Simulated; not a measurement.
# SiC (F-43m): V_C, q = +2, part 2 of 2

One charge state (+2) of a vacancy in SiC (F-43m), run in a cell of 54 host atoms with 1 C taken out.

Plane-wave PAW DFT, r2SCAN; relaxation and single points of a defect supercell at fixed charge in a uniform background.

So far: Set-up; Relaxation, r2SCAN.

### 3. Single point on the relaxed structure

Level of this step: plane-wave PAW DFT, r2SCAN; single point of a charged defect supercell on the structure relaxed with r2SCAN.

This run also reports how far each state near the gap is spread.

Contents of qp2.point/input.yaml:

```yaml
crystal:
  checkpoint: "../qp2.relax.run"
  host: checkpoint
total_charge: 2
basis:
  ecutwfc: 500
  xc_grid: 2
hamiltonian:
  xc: r2scan
kpoints:
  mp_grid: { grid: [2, 2, 2], shift: [0.5, 0.5, 0.5] }
scf:
  occupations: { method: fixed }
  max_iter: 100
output:
  forces: true
  eigenvalues: true
  charged_corrections:
    epsilon: 7.01
    static_epsilon: 10.34
    defect_position: [0.416667, 0.416667, 0.416667]
  eigenstates: { localisation: true }
  populations: true
  band_densities: [{ bands: [v1, v1] }, { bands: [c1, c1] }]
  write_density: true
  write_potential: true
  volumetric_format: npy
  elf: true
checkpoint:
  read: "../qp2.relax.run"
  write: "../qp2.point.run"
  compress: false
  write_wavefunctions: false
  write_every: 100000
```

On the command line:

```console
$ dft run input.yaml --threads 4 --pin off --max-ram 7536MiB --backend cpu --events-out ev --progress --plain --runs-dir out
```

Numbers of over 12 decimals in the logs are rounded to 6 here.

The program printed:

```text
[...]
crystal.checkpoint: the structure is that of <dir>, a `relax` run, at its step 5: its result, under r2scan at a charge of 2 e; 53 atoms read, 0 with a starting moment; crystal.structure_sha256 for this input is
[...]
Crystal: 53 atoms, lattice volume = 558.130 Å³
Basis set: ecut = 500 eV, 14163 PW (Γ), exchange–correlation on 144×144×144 points (8 copies of the dense FFT grid, shifted against one another)
Bands: 158, of which v1, the nominal top of the filled ones, is band 105 counted from 1 (104 counted from 0)
Symmetry: 1 space group operations
[...]
k-points: 4 of 8 (time reversal used)
[...]
SCF iter   1: F=—  HF=-23831.380580 eV  |F-HF|=—  |Δ(HF+E_count)|=         —  Δρ=1.88e-6  dr2=1.68e-8  dr2_τ=3.53e-10  ethr=2.54e-11  ⟨swp⟩=3.0  Hψ=1470  notcnv=0
[...]
SCF iter   2: F=-23831.380580 eV  HF=-23831.380580 eV  |F-HF|=5.06e-9  |Δ(HF+E_count)|=   7.70e-9  Δρ=1.22e-6  dr2=7.22e-9  dr2_τ=7.56e-11  ethr=8.02e-12  ⟨swp⟩=7.0  Hψ=2963  notcnv=0
SCF 1 converged in 2 iterations: F = -23831.380580 eV  dr2 = 7.22e-9
[...]
SCF converged after 2 iterations
Free energy (F): -23831.380580 eV
[...]
Internal energy: -23831.380580 eV  (E = F + TS)
E sigma→0 (E₀):  -23831.380580 eV
Fermi energy:    9.001968 eV
[...]
--- Forces (eV/Å), atoms counted from 1 ---
  atom   1  Si    -0.00005155     0.00008428     0.00001494
  atom   2  C      0.00011849     0.00019698     0.00008828
  [... 7 atoms left out ...]
  atom  10  C      0.00000556    -0.00043746     0.00039404
  [... 1 atom left out ...]
  atom  12  C      0.00124782    -0.00021138     0.00027417
  [... 3 atoms left out ...]
  atom  16  C      0.00025108     0.00047064    -0.00156688
  [... 7 atoms left out ...]
  atom  24  C     -0.00326109     0.00165178     0.00009669
  [... 2 atoms left out ...]
  atom  27  Si    -0.00014864    -0.00169832     0.00001334
  atom  28  Si     0.00134940     0.00078716     0.00040963
  atom  29  C      0.00009409    -0.00017390    -0.00488201
  [... 2 atoms left out ...]
  atom  32  Si     0.00074058    -0.00002782     0.00076819
  atom  33  C     -0.00156571    -0.00395474    -0.00027902
  [... 10 atoms left out ...]
  atom  44  Si     0.00038233    -0.00058428     0.00230239
  [... 9 atoms left out ...]
  max |Σ_I F_I| component: 8.37e-4 eV/Å
--- Charged-cell corrections in eV (Makov–Payne, q = +2.000 e, ε = 7.010 of the electrons, 10.340 with the ions) ---
[...]
E_corr1          = +1.441202  (monopole, q²α_M/2εL)
  F Makov-Payne    = n/a  (the rows are of the electrons' constant alone; dft place-levels tells what screens the charge)
[...]
--- Band table (eV) ---
[...]
[... further k-points left out ...]
--- Löwdin populations: 53 sites ---
  site symbol       q [e]
     0     Si      2.8694
     1      C      5.0053
  [... 7 atoms left out ...]
     9      C      4.9785
  [... 1 atom left out ...]
    11      C      4.9809
  [... 3 atoms left out ...]
    15      C      4.9809
  [... 7 atoms left out ...]
    23      C      4.9809
  [... 2 atoms left out ...]
    26     Si      3.0391
    27     Si      3.0280
    28      C      4.9786
  [... 2 atoms left out ...]
    31     Si      3.0282
    32      C      4.9787
  [... 10 atoms left out ...]
    43     Si      3.0281
  [... 9 atoms left out ...]
  spilling = 0.010134 (of n_electrons = 210.000000)
--- Band densities, each state counted as filled ---
  window                                       electrons  max residual (eV)  cut levels
  bands: [v1, v1]                               2.000000             2.1e-9           1
  bands: [c1, c1]                               2.000000             2.9e-5           0
```

Wall time 24 s (4 threads of Arm Neoverse V1, shared host); peak memory 2.3 GiB.

From eigenstates.tsv, first k-point; energies on the run's zero. The participation number counts the atoms that a state is spread over, of 53; bands count from 0.

```csv
spin,band,energy (eV),occupation,participation,largest share on,share
both,99,8.338,2.00,38.1,C12,0.04
both,100,8.433,2.00,34.3,C53,0.06
both,101,8.494,2.00,36.9,C41,0.05
both,102,8.494,2.00,36.9,C49,0.05
both,103,9.002,2.00,31.9,C14,0.05
both,104,9.002,2.00,31.9,C6,0.05
both,105,11.515,0.00,8.7,Si27,0.29
both,106,11.900,0.00,17.9,Si32,0.17
both,107,11.900,0.00,17.9,Si28,0.17
both,108,12.247,0.00,47.4,Si27,0.05
both,109,12.370,0.00,31.8,Si28,0.11
```

Under r2SCAN at the first k-point of a 2×2×2 shifted mesh, the highest filled state is spread over 32 of 53 atoms, and the lowest empty one, 2.51 eV above it, is spread over 9 of 53 atoms.

Löwdin populations of the atoms near the centre, and their excess over far atoms of the same element, which can also hold differences between inequivalent host sites (the log counts sites from 0):

```csv
atom,distance from the centre (Å),electrons,excess
Si27,2.01,3.039,0.170
Si28,2.02,3.028,0.159
Si32,2.02,3.028,0.159
Si44,2.02,3.028,0.159
C12,3.07,4.981,-0.025
C16,3.07,4.981,-0.025
C10,3.07,4.978,-0.027
C29,3.07,4.979,-0.027
```

Smooth density of the highest filled band in the ac plane at fractional y = 0.417, through the centre, with atoms of C within 0.45 Å of it.

Ten steps, logarithmic in the rise over the least value, from '0' (0.00 × 1e-2 Å⁻³) to '9' (2.62 × 1e-2 Å⁻³), each cell a mean:
```
22456653211245542212344321
32223333331012334543111112
54311113554211135765310013
66421024675321135787421024
67642124688543125798643114
57864313689876413689865322
35786532356898641358997631
13566643233688752235888642
21245554332356652212566642
44212344433223334542134434
66421233333211135665211235
78641112222100125787521135
79852111110000124799631124
58964321100001223479743212
25887542100012332348975421
24787643100012343246886532
22456543221112344324565432
43123323443212345422333234
66310014554211235553110146
88631014676321124665310146
89853114688543113677431136
79976412579876422478753224
46998641356898641247875422
34688753222578752124666422
```
Columns run along a (9.2 Å), rows up along c (9.2 Å). Atoms in or near the plane, at fractional coordinates: C at (0.08, 0.08), C at (0.08, 0.42), C at (0.08, 0.75), C at (0.42, 0.08), C at (0.42, 0.75), C at (0.75, 0.08), C at (0.75, 0.42), C at (0.75, 0.75).

Smooth density of the lowest empty band in the ac plane at fractional y = 0.417, through the centre, with atoms of C within 0.45 Å of it.

Ten steps, logarithmic in the rise over the least value, from '0' (0.000 Å⁻³) to '9' (0.084 Å⁻³), each cell a mean:
```
41000024566543222221145676
52000013566542101110135677
53111101466542100000023566
53223222356642100011002345
44444333447753100012100123
23565433566753100012210001
34665212357754210012111011
34553256545665321111100112
33321478876333332210000012
32101579998632223220000012
33202468999754223332111112
34421457888765423443322223
55652456666666643565554444
67775467764467874577766555
66676478886468997467666666
65445458998668998646545666
54224436898767999734432455
32112333678766788632331123
21002333345555566522332001
00001233455322332134432100
00000012357641001356542100
01100001246764212466531000
00100112457754323444443321
20000134566653333332245554
```
Columns run along a (9.2 Å), rows up along c (9.2 Å). Atoms in or near the plane, at fractional coordinates: C at (0.08, 0.08), C at (0.08, 0.42), C at (0.08, 0.75), C at (0.42, 0.08), C at (0.42, 0.75), C at (0.75, 0.08), C at (0.75, 0.42), C at (0.75, 0.75).

ELF in the ac plane at fractional y = 0.417, through the centre, with atoms of C within 0.45 Å of it. It is the smooth field of the valence electrons, not physical close to the nuclei.

Ten even steps from '_' (0.06) to '@' (0.88), each cell a mean:
```
--########%%**::..==##########++..::**##########==..
++==----::------==++==--::::----==++====--::::----==
@@%%++..____..++%%@@##==..____::**@@@@##--______--##
@@@@%%++..__..++%%@@@@##--____::**@@@@@@**::____--##
##****##++::..++####**####==..::**####**##**--..--##
%%--..++%%**--++%%##....##%%++--**%%++__--%%##==--##
@@##--==@@@@**==%%@@**::**@@%%==**@@%%==--%%@@##==##
%%@@%%##%%@@%%--++@@@@####@@@@**--##@@@@##%%@@@@==--
--########%%%%++--##%%%%######++..::**##########==..
++==------==****++****++==------==++====----------==
@@%%++::____::==**##**==..____::**@@@@**--______--##
@@@@%%++..____::++####++::____::**@@@@@@**::____--##
%%****##++--..::++##%%##==::..--**####**##**--..--##
%%--__==%%##++==**##%%%%##++==++##%%++__--%%##====##
@@##--==@@@@%%**##%%%%%%######**%%@@%%==--%%@@##==##
%%@@%%##@@@@%%++++######**####**++##@@%%##%%@@%%==--
--**########**----++**++====****==--++##########==..
++==------------++##**==::..--**##**====----------==
@@%%++::____..++%%@@%%**::____==%%@@@@**--______--##
@@@@%%++..__..++%%@@@@%%==..__::##@@@@@@**::____--##
##****##++::..==####****##==..::**##****##**--..--##
%%--__++%%**--++%%##....**%%++--**%%++__--%%##--==##
@@##--==@@@@**==%%@@**::**@@%%==**@@@@==::%%@@##==##
%%@@%%##@@@@%%--++@@@@##%%@@@@**--##@@@@##%%@@@@==--
```
Columns run along a (9.2 Å), rows up along c (9.2 Å). Atoms in or near the plane, at fractional coordinates: C at (0.08, 0.08), C at (0.08, 0.42), C at (0.08, 0.75), C at (0.42, 0.08), C at (0.42, 0.75), C at (0.75, 0.08), C at (0.75, 0.42), C at (0.75, 0.75).

From the caveats of place-levels on the r2SCAN run of this state at a 2×2×2 shifted mesh, each cut to its opening words:

- charge +2: it parts from the run at its places by a charge that spreads by about 1.4 Å along one vector (1.3 Å or more is wide), by its potential at epsilon 7.01, taken [...]
- charge +2: its alignment with the host at atomic sites is doubtful: the mean over the far sites moves by -0.2761 eV from their farther parts to their nearer, more than [...]

### 4. What came out

```json
{
  "charge": "+2",
  "total moment": "none, the run has no spin polarisation",
  "energy gained in the first finished relaxation of this state as set up": "2.34 eV, from the randomly displaced start",
  "largest displacement from the ideal sites": "0.13 Å",
  "atoms nearest to the centre": "Si 2.01, Si 2.02, Si 2.02, Si 2.02, C 3.07, C 3.07, C 3.07, C 3.07, C 3.07, C 3.07, C 3.07, C 3.07, C 3.08, C 3.08 Å",
  "highest filled state at the first k-point": "spread over 32 of 53 atoms",
  "lowest empty state at the first k-point": "2.51 eV above it, spread over 9 of 53 atoms"
}
```

At charge +2 the cell relaxes by 2.34 eV from its start (a figure that depends in part on that start) in its first finished relaxation; after the last one (r2SCAN) atoms stand up to 0.13 Å from the ideal sites; at the first k-point the highest filled state is spread over 32 of 53 atoms and the lowest empty one lies 2.51 eV above it. place-levels (r2SCAN) holds charge +2 at 0 μB (lowest) and 2 μB (1.91 eV over the lowest), and puts (+2/+1) at 1.17 eV above the valence top, with a gap of 1.71 eV. The energy fell by 2.342 eV from the randomly displaced start; against the sites as typed, Si28 ends farthest off, by 0.13 Å, once the mean shift is taken out. Against a neutral run at the same places, place-levels reads the difference in charge as wide (1.43 Å where it is widest against the cell, wide from 1.31 Å); the carrier so read can be that of either run. Limits: r2SCAN makes the gap too small and tends to spread out bound carriers.

[Logs are printed without paths, hosts, clocks, repeated set-up lines and the standing remarks that a program may print on its own settings, such as how far it seeks lower states.]

[Hosts, paths, dates, database ids (printed as entryN), source tags and the programs' standing remarks are cut or masked in the printed files.]

[A defect's name tells the site on which it was built; relaxed atoms can leave that site.]

[For some hosts the program warned that the k-mesh of the response run may be too coarse for force constants and the static dielectric constant; such warnings are not shown here.]
